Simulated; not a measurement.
# K3LuF6 (P2_1/c):V_F (site 2), thermodynamic levels from a 60-atom cell

Wanted: the transition levels of a vacancy in K3LuF6 (P2_1/c), from a cell of 60 host atoms with 1 F taken out.

Method: place-levels on PBEsol runs: charge-transition levels and formation energies with image-charge correction and potential alignment at the atomic sites.

## Step 1: The structure

The cell holds 59 atoms: 18 K, 6 Lu and 35 F. Cell: a = 14.077 Å, b = 9.014 Å, c = 10.807 Å, α = 66.9°, β = 120.1°, γ = 106.3°. It derives from K3LuF6 (space group P2_1/c). Nearest the centre at fractional (0.348, 0.591, 0.222): Lu23 at 2.13 Å, K7 at 2.62 Å, K5 at 2.62 Å, K13 at 2.67 Å, F55 at 2.97 Å, F34 at 2.98 Å, F57 at 3.05 Å, F32 at 3.05 Å.

Known beforehand: the electronic dielectric constant, (2.05, 2.05, 2.03), and the static one, principal values (6.91, 7.70, 17.26), computed on the host (DFPT, PBEsol).

The cell's shortest repeat is 9.0 Å.

## Step 2: What was run first

Levels follow from differences of total energies between charge states, each relaxed by itself.

Each atom starts 0.05 Å or so off its site in a random direction. Forces are taken at one point at (¼, ¼, ¼). The cell holds 1 electron more than the neutral one, with a uniform background that keeps it neutral on the whole.

The sampling was tested on the host first: at the k-points planned (1x1x1 shifted 0.25 0.25 0.25) its energy lies 0.000 eV an atom from the dense-mesh value, under the bound of 0.02 eV set for this test; that bounds the host's error, not the defect's.

One state's input; the others differ in charge, spin, start and seed, and in occupations where the table says so.

File qm1.relax/input.yaml:

```yaml
crystal:
  lattice:
    - [12.48474563, 6.50322292, -0.01484715]
    - [-6.24237281, 6.50322292, 0.00742358]
    - [-6.10451558, 0.0, 8.91719034]
  atoms:
    - { symbol: K, position: [0.0, 0.5, 0.0] }
    - { symbol: K, position: [0.33333333, 0.16666667, 0.0] }
    - { symbol: K, position: [0.66666667, 0.83333333, 0.0] }
[... 2 atom lines left out ...]
    - { symbol: K, position: [0.83333333, 0.16666667, 0.5] }
[... 1 atom line left out ...]
    - { symbol: K, position: [0.59259369, 0.46036118, 0.24338091] }
    - { symbol: K, position: [0.92592702, 0.12702785, 0.24338091] }
[... 4 atom lines left out ...]
    - { symbol: K, position: [0.60937623, 0.94357864, 0.25661909] }
    - { symbol: K, position: [0.94270956, 0.61024531, 0.25661909] }
[... 8 atom lines left out ...]
    - { symbol: Lu, position: [0.66666667, 0.33333333, 0.0] }
[... 1 atom line left out ...]
    - { symbol: F, position: [0.50638956, 0.25855664, 0.4246761] }
    - { symbol: F, position: [0.83972289, 0.92522331, 0.4246761] }
[... 2 atom lines left out ...]
    - { symbol: F, position: [0.82694378, 0.40811003, 0.5753239] }
[... 2 atom lines left out ...]
    - { symbol: F, position: [0.83690791, 0.42803829, 0.0753239] }
[... 1 atom line left out ...]
    - { symbol: F, position: [0.49642543, 0.23862838, 0.9246761] }
[... 2 atom lines left out ...]
    - { symbol: F, position: [0.44472417, -0.00548449, 0.27833662] }
    - { symbol: F, position: [0.77805751, 0.66118218, 0.27833662] }
[... 6 atom lines left out ...]
    - { symbol: F, position: [0.31856438, 0.74219593, 0.77833662] }
[... 4 atom lines left out ...]
    - { symbol: F, position: [0.66559317, 0.65573161, 0.45068162] }
    - { symbol: F, position: [0.33440683, 0.34426839, 0.54931838] }
[... 2 atom lines left out ...]
    - { symbol: F, position: [0.04862335, 0.77270143, 0.04931838] }
    - { symbol: F, position: [0.38195669, 0.4393681, 0.04931838] }
[... 1 atom line left out ...]
    - { symbol: F, position: [0.28470998, 0.89396524, 0.95068162] }
[... 1 atom line left out ...]
    - { symbol: F, position: [0.95137665, 0.22729857, 0.95068162] }
  supercell: [1, 1, 1]
  defects: [{ vacancy: 43 }]
total_charge: -1
basis:
  ecutwfc: 420
  xc_grid: 2
hamiltonian:
  xc: pbesol
kpoints:
  mp_grid: { grid: [1, 1, 1], shift: [0.25, 0.25, 0.25] }
scf:
  occupations: { method: fixed }
  max_iter: 80
output:
  forces: true
  charged_corrections:
    epsilon: [2.05, 2.05, 2.03]
    static_epsilon: [[8.0, 0.0, -3.17], [0.0, 7.7, 0.0], [-3.17, 0.0, 16.17]]
relax:
  f_tol: 0.02
  max_steps: 80
  random_displacement: { amplitude: 0.05, seed: 4715 }
checkpoint:
  write: "../qm1.relax.run"
  compress: false
  write_wavefunctions: true
  write_every: 100000
```

Started as:

```
$ dft run input.yaml --threads 4 --pin off --max-ram 7536MiB --backend cpu --events-out ev --progress --plain --runs-dir out
```

The relaxed structure is kept and the sampling changed to a 2×2×2 shifted mesh.

The run of this state that the levels use, under PBEsol:

File qm1.point/input.yaml:

```yaml
crystal:
  checkpoint: "../qm1.relax.run"
  host: checkpoint
total_charge: -1
basis:
  ecutwfc: 420
  xc_grid: 2
hamiltonian:
  xc: pbesol
kpoints:
  mp_grid: { grid: [2, 2, 2], shift: [0.5, 0.5, 0.5] }
scf:
  occupations: { method: fermi_dirac, width: 0.01 }
  max_iter: 80
output:
  forces: true
  eigenvalues: true
  charged_corrections:
    epsilon: [2.05, 2.05, 2.03]
    static_epsilon: [[8.0, 0.0, -3.17], [0.0, 7.7, 0.0], [-3.17, 0.0, 16.17]]
    defect_position: [0.348102, 0.591137, 0.221663]
  eigenstates: { localisation: true }
  populations: true
  band_densities: [{ bands: [v1, v1] }, { bands: [c1, c1] }]
  write_density: true
  write_potential: true
  volumetric_format: npy
checkpoint:
  read: "../qm1.relax.run"
  write: "../qm1.point.run"
  compress: false
  write_wavefunctions: false
  write_every: 100000
```

Relaxations under PBEsol at one point at (¼, ¼, ¼); times on 4 threads of Arm Neoverse V1, shared host:

```
charge  moment (μB)  occupations    outcome  steps  largest displacement against the far atoms (Å)     time
    −1            0        fixed  converged      7                                            0.36  2.5 min
     0            1        fixed  converged      6                                            0.17  4.4 min
    +1            0        fixed  converged      9                                            0.58  3.1 min
```

Single points under PBEsol at a 2×2×2 shifted mesh; times on 4 threads of Arm Neoverse V1, shared host:

| charge | moment (μB) | occupations | outcome | time |
| --- | --- | --- | --- | --- |
| −1 | 0 | fermi-dirac | converged | 2.3 min |
| 0 | 1 | fermi-dirac | converged | 4.6 min |
| +1 | 0 | fermi-dirac | converged | 1.9 min |

Distances (Å) from the ideal centre to the nearest atoms after relaxation with PBEsol:

```csv
charge,moment (μB),1.,2.,3.,4.,5.,6.
−1,0,Lu 2.19,K 2.65,K 2.72,K 2.79,F 3.19,F 3.20
0,1,Lu 2.21,K 2.68,K 2.75,K 2.76,F 2.93,F 3.02
+1,0,Lu 2.34,F 2.47,F 2.59,K 2.73,K 2.83,K 2.86
```

## Step 3: Placing the levels, PBEsol

A charged cell interacts with its images and the background, and its potential has another zero than the host's. place-levels removes the first by a point-charge model, screened by the static dielectric constant since the ions have relaxed around the charge, and the second by comparing potentials at atoms far from the defect.

The host is a run of the defect-free crystal in the same cutoffs, grids and k-points, so that basis and sampling errors cancel in part in the differences. Its band edges come from a run of the primitive cell that searches the zone for them. Chemical potentials are energies per atom of F (F2 molecule), run with the same functional and cutoff.

File levels.point.yaml:

```yaml
host:
  run: host.point.run
  levels_from: { run: edges.point.run }
states: [qm1.point.run, q0_M1.point.run, qp1.point.run]
geometry_from:
  qm1.point.run: qm1.relax.run
  q0_M1.point.run: q0_M1.relax.run
  qp1.point.run: qp1.relax.run
  host.point.run: host.relax.run
chemical_potentials:
  F:
    energy: -797.642924
    dataset: <sha256 of the dataset>
epsilon: [2.05, 2.05, 2.03]
static_epsilon:
  - [8.0, 0.0, -3.17]
  - [0.0, 7.7, 0.0]
  - [-3.17, 0.0, 16.17]
vertical:
  - { from: qm1.point.run, to: qm1.point_neutral.run }
  - { from: qp1.point.run, to: qp1.point_neutral.run }
```

Started as:

```
$ dft place-levels levels.point.yaml -- --threads 4 --pin off --max-ram 7536MiB
```

Numbers of over 12 decimals in the logs are rounded to 6 here.

Log:

```text
[... repeated set-up lines and file paths are left out, and long positions are rounded to six places ...]
(+1/0) 4.676 eV above the valence edge, 0.973 eV under the conduction edge
(0/-1) 5.516 eV above the valence edge, 0.133 eV under the conduction edge
formation energy of charge +1: +1.710 eV with the Fermi level at the valence edge
formation energy of charge 0: +6.386 eV with the Fermi level at the valence edge
formation energy of charge -1: +11.902 eV with the Fermi level at the valence edge
vertical -1 to 0: no energy, since no alignment is typed
  the change from vertical[0].from (qm1.point.run) to vertical[0].to (qm1.point_neutral.run): by its potential at epsilon [2.05, 2.05, 2.03] it stands at 0.338 0.607 0.204, with an rms radius of about 2.6 Å (1.5 1.4 1.5 Å across the planes of the cell's [...]
vertical +1 to 0: no energy, since no alignment is typed
  the change from vertical[1].from (qp1.point.run) to vertical[1].to (qp1.point_neutral.run): by its potential at epsilon [2.05, 2.05, 2.03] it stands at 0.339 0.610 0.189, with an rms radius of about 3.0 Å (1.8 1.5 1.9 Å across the planes of the cell's [...]
  edges by pbesol of host.levels_from (edges.point.run), its mesh sampled to repeats of 32.42 Å (the valence edge +0.007 eV and the conduction edge -0.254 eV from those of the host's own run), gap 5.649 eV; the host is sampled to repeats of 22.06 Å
  the defect's cells are sampled to repeats of 22.06 Å, like sampling
  charge +1: -143074.2852 eV with its correction of +0.142 eV, at epsilon [[8, 0, -3.17], [0, 7.7, 0], [-3.17, 0, 16.17]], aligned at sites: -0.0496 eV, mean over 38 atomic sites at or beyond 4.51 Å from the defect at [0.3481, 0.5911, 0.2217], with -0.009629 [...]
  charge 0: +0.000 eV for its dipole among its images, +0.000 omitted
  charge -1: -143059.1842 eV with its correction of +0.269 eV, at epsilon [[8, 0, -3.17], [0, 7.7, 0], [-3.17, 0, 16.17]], aligned at sites: -0.0781 eV, mean over 38 atomic sites at or beyond 4.51 Å from the defect at [0.3481, 0.5911, 0.2217], with -0.024526 [...]
  of states[2] (qp1.point.run): it parts from the run at its places by a charge that spreads by about 1.9 Å along one vector (1.5 Å or more is wide), by its potential at epsilon [2.05, 2.05, 2.03], taken for that of held ions (one typed too small widens it), [...]
  of states[1] (q0_M1.point.run): its displacements don't fall off away from the defect: farther atoms stand 0.02 Å off the host's places. [...]
  of states[0] (qm1.point.run): it parts from the run at its places by a charge that spreads by about 1.4 Å along one vector (1.4 Å or more is wide), by its potential at epsilon [2.05, 2.05, 2.03], taken for that of held ions (one typed too small widens it), [...]
  of vertical[0].from (qm1.point.run): its displacements don't fall off away from the defect: farther atoms stand 0.048 Å off the host's places. [...]
  of vertical[0].to (qm1.point_neutral.run): its displacements don't fall off away from the defect: farther atoms stand 0.048 Å off the host's places. [...]
  of vertical[1].from (qp1.point.run): its displacements don't fall off away from the defect: farther atoms stand 0.094 Å off the host's places. [...]
  of vertical[1].to (qp1.point_neutral.run): its displacements don't fall off away from the defect: farther atoms stand 0.094 Å off the host's places. [...]
```

Elapsed: 0.39 s, on 4 threads of Arm Neoverse V1, shared host.

Under PBEsol the gap is 5.65 eV, (+1/0) 4.68, (0/−1) 5.52 eV.

Levels between the charges placed, in eV above the valence top:

|  | gap (eV) | (+1/0) | (0/−1) |
| --- | --- | --- | --- |
| PBEsol | 5.65 | 4.68 | 5.52 |

Corrections by state:

```
charge  moment (μB)  image terms and alignment (eV)  band filling (eV)                                ε used  over the lowest of its charge, as the program ranks them, band filling apart (eV)
    +1          0.0                           0.142                  -  principal values (6.91, 7.70, 17.26)                                                                              0.000
     0          1.0                           0.000                  -                                     -                                                                              0.000
    −1          0.0                           0.269                  -  principal values (6.91, 7.70, 17.26)                                                                              0.000
```

The charged structures listed were also run neutral, and place-levels reads from each pair, by the potential or the spins, how wide the charge is by which they differ; that can be the carrier of either run.

```csv
charge,rms radius (Å),spread where it is widest against the cell (Å),wide from (Å),reading
+1,3.0,1.89,1.54,wide
−1,2.6,1.43,1.43,narrow
```

The neutral runs of these pairs need not share the spin of the lowest neutral state, and very wide values only mean spread over the cell.

From the program's caveats on the states, each cut to its opening words:

- charge +1: it parts from the run at its places by a charge that spreads by about 1.9 Å along one vector (1.5 Å or more is wide), by its potential at epsilon [2.05, 2.05, [...]
- charge +1: its displacements don't fall off away from the defect: farther atoms stand 0.094 Å off the host's places
- charge 0 (1 μB): its displacements don't fall off away from the defect: farther atoms stand 0.02 Å off the host's places
- charge −1: it parts from the run at its places by a charge that spreads by about 1.4 Å along one vector (1.4 Å or more is wide), by its potential at epsilon [2.05, 2.05, [...]
- charge −1: its displacements don't fall off away from the defect: farther atoms stand 0.048 Å off the host's places

Chemical potentials of the elements' reference phases, run alike. Formation energies (elemental references), with the Fermi level at the valence top and at the conduction bottom (gap 5.65 eV):

| charge | at valence top (eV) | at conduction bottom (eV) | correction included (eV) |
| --- | --- | --- | --- |
| +1 | 1.71 | 7.36 | 0.14 |
| 0 | 6.39 | 6.39 | 0.00 |
| −1 | 11.90 | 6.25 | 0.27 |

```csv
Fermi level (eV),lowest formation energy (eV)
0.00,1.71
0.51,2.22
1.03,2.74
1.54,3.25
2.05,3.76
2.57,4.28
3.08,4.79
3.60,5.31
4.11,5.82
4.62,6.33
5.14,6.39
5.65,6.25
```

## Step 4: The same at the relaxations' own k-points

The relaxations' own energies give the levels at their sampling, for comparison.

File levels.relax_mesh.yaml:

```yaml
host:
  run: host.relax.run
  levels_from: { run: edges.relax.run }
states: [qm1.relax.run, q0_M1.relax.run, qp1.relax.run]
chemical_potentials:
  F:
    energy: -797.642924
    dataset: <sha256 of the dataset>
```

Started as:

```
$ dft place-levels levels.relax_mesh.yaml -- --threads 4 --pin off --max-ram 7536MiB
```

Log:

```text
(+1/0) 4.668 eV above the valence edge, 0.980 eV under the conduction edge
(0/-1) 5.508 eV above the valence edge, 0.141 eV under the conduction edge
formation energy of charge +1: +1.710 eV with the Fermi level at the valence edge
formation energy of charge 0: +6.378 eV with the Fermi level at the valence edge
formation energy of charge -1: +11.886 eV with the Fermi level at the valence edge
  edges by pbesol of host.levels_from (edges.relax.run), its mesh sampled to repeats of 32.42 Å (the valence edge +0.016 eV and the conduction edge -0.567 eV from those of the host's own run), gap 5.649 eV; the host is sampled to repeats of 11.03 Å
[... the lines on each state left out ...]
```

The job ended after 0.15 s (4 threads).

Levels between neighbouring charges, in eV above the valence top:

|  | gap (eV) | (+1/0) | (0/−1) |
| --- | --- | --- | --- |
| one point at (¼, ¼, ¼) | 5.65 | 4.67 | 5.51 |
| a 2×2×2 shifted mesh | 5.65 | 4.68 | 5.52 |

Going from one point at (¼, ¼, ¼) to a 2×2×2 shifted mesh moves the levels that carry no band-filling term by up to 0.01 eV and formation energies against the elements by up to 0.02 eV.

## Step 5: Levels against the band edges, r2SCAN

r2SCAN on the same structure is run to see how far the result rests on the functional, though not on the errors that semilocal functionals share; the sampling changes too, to one point at (¼, ¼, ¼), so differences hold both changes.

qm1.r2scan/input.yaml, as its differences from qm1.point/input.yaml of step 2:

```diff
@@ -5,8 +5,8 @@
 basis:
-  ecutwfc: 420
+  ecutwfc: 500
   xc_grid: 2
 hamiltonian:
-  xc: pbesol
+  xc: r2scan
 kpoints:
-  mp_grid: { grid: [2, 2, 2], shift: [0.5, 0.5, 0.5] }
+  mp_grid: { grid: [1, 1, 1], shift: [0.25, 0.25, 0.25] }
 scf:
@@ -28,4 +28,3 @@
 checkpoint:
-  read: "../qm1.relax.run"
-  write: "../qm1.point.run"
+  write: "../qm1.r2scan.run"
   compress: false
```

Wall time 67 s (4 threads); peak memory 2.8 GiB.

File levels.r2scan.yaml:

```yaml
host:
  run: host.r2scan.run
  levels_from: { run: edges.r2scan.run }
states: [qm1.r2scan.run, q0_M1.r2scan.run, qp1.r2scan.run]
geometry_from:
  qm1.r2scan.run: qm1.relax.run
  q0_M1.r2scan.run: q0_M1.relax.run
  qp1.r2scan.run: qp1.relax.run
  host.r2scan.run: host.relax.run
chemical_potentials:
  F:
    energy: -806.855705
    dataset: <sha256 of the dataset>
```

Started as:

```
$ dft place-levels levels.r2scan.yaml -- --threads 4 --pin off --max-ram 7536MiB
```

Log:

```text
(+1/0) 4.796 eV above the valence edge, 1.395 eV under the conduction edge
(0/-1) 5.970 eV above the valence edge, 0.221 eV under the conduction edge
formation energy of charge +1: +1.953 eV with the Fermi level at the valence edge
formation energy of charge 0: +6.749 eV with the Fermi level at the valence edge
formation energy of charge -1: +12.719 eV with the Fermi level at the valence edge
  edges by r2scan of host.levels_from (edges.r2scan.run), its mesh sampled to repeats of 32.42 Å (the valence edge +0.013 eV and the conduction edge -0.562 eV from those of the host's own run), gap 6.191 eV; the host is sampled to repeats of 11.03 Å
[... the lines on each state left out ...]
```

Wall time 0.25 s (4 threads).

Under r2SCAN the gap is 6.19 eV, (+1/0) 4.80, (0/−1) 5.97 eV.

## Step 6: Cost and result

Levels between neighbouring charges, in eV above each run's own valence top:

```
                                        gap (eV)  (+1/0)  (0/−1)  CPU time a state at this stage (restarts are quicker than cold starts)
            PBEsol, 2×2×2 shifted mesh      5.65    4.68    5.52                                                                  11 min
r2SCAN on PBEsol structures, (¼, ¼, ¼)      6.19    4.80    5.97                                                                 7.4 min
```

## Step 7: Outcome

| Item | Value |
| --- | --- |
| gap of the host | 5.65 eV (PBEsol) |
| level (plus 1/0) | 4.68 eV above the valence top |
| level (0/minus 1) | 5.52 eV above the valence top |
| lowest of the charges placed, just above the valence top (0.02 eV) | +1 |
| lowest of the charges placed, just below the conduction bottom (0.02 eV) | −1 |
| lowest formation energy at mid-gap of the charges run, elemental references | 4.53 eV |

In words: Of the charges placed (−1, 0 and +1), the lowest changes at 4.68 eV (+1/0) and 5.52 eV (0/−1) above the valence top, in a gap of 5.65 eV. (0/−1) lies nearer to a band edge than the share of the finite-size correction in it (0.27 eV), and that correction holds for a localised charge alone. (0/−1) lies 0.13 eV from a band edge, less than the doubt on such levels. Charges above +1 and below −1 were not placed, so these runs say nothing of levels that involve them. States placed: +1 at 0 μB; 0 at 1 μB; −1 at 0 μB. Other spin states or structures, where not listed, weren't placed. Going from one point at (¼, ¼, ¼) to a 2×2×2 shifted mesh moves the levels that carry no band-filling term by up to 0.01 eV and formation energies against the elements by up to 0.02 eV. Keep in mind: PBEsol makes the gap too small and tends to spread out bound carriers; where a gas molecule sets a chemical potential or the host's formation energy, its binding is uncorrected; spin–orbit coupling, which can matter with heavy atoms, is left out.

[Logs are printed without paths, hosts, clocks, repeated set-up lines and the standing remarks that a program may print on its own settings, such as how far it seeks lower states.]

[Hosts, paths, dates, database ids (printed as entryN), source tags and the programs' standing remarks are cut or masked in the printed files.]

[Where a table of states has a column of steps, it counts the stored structures, which are thinned; the runs took as many ionic steps or more.]

[A defect's name tells the site on which it was built; relaxed atoms can leave that site.]

[For some hosts the program warned that the k-mesh of the response run may be too coarse for force constants and the static dielectric constant; such warnings are not shown here.]
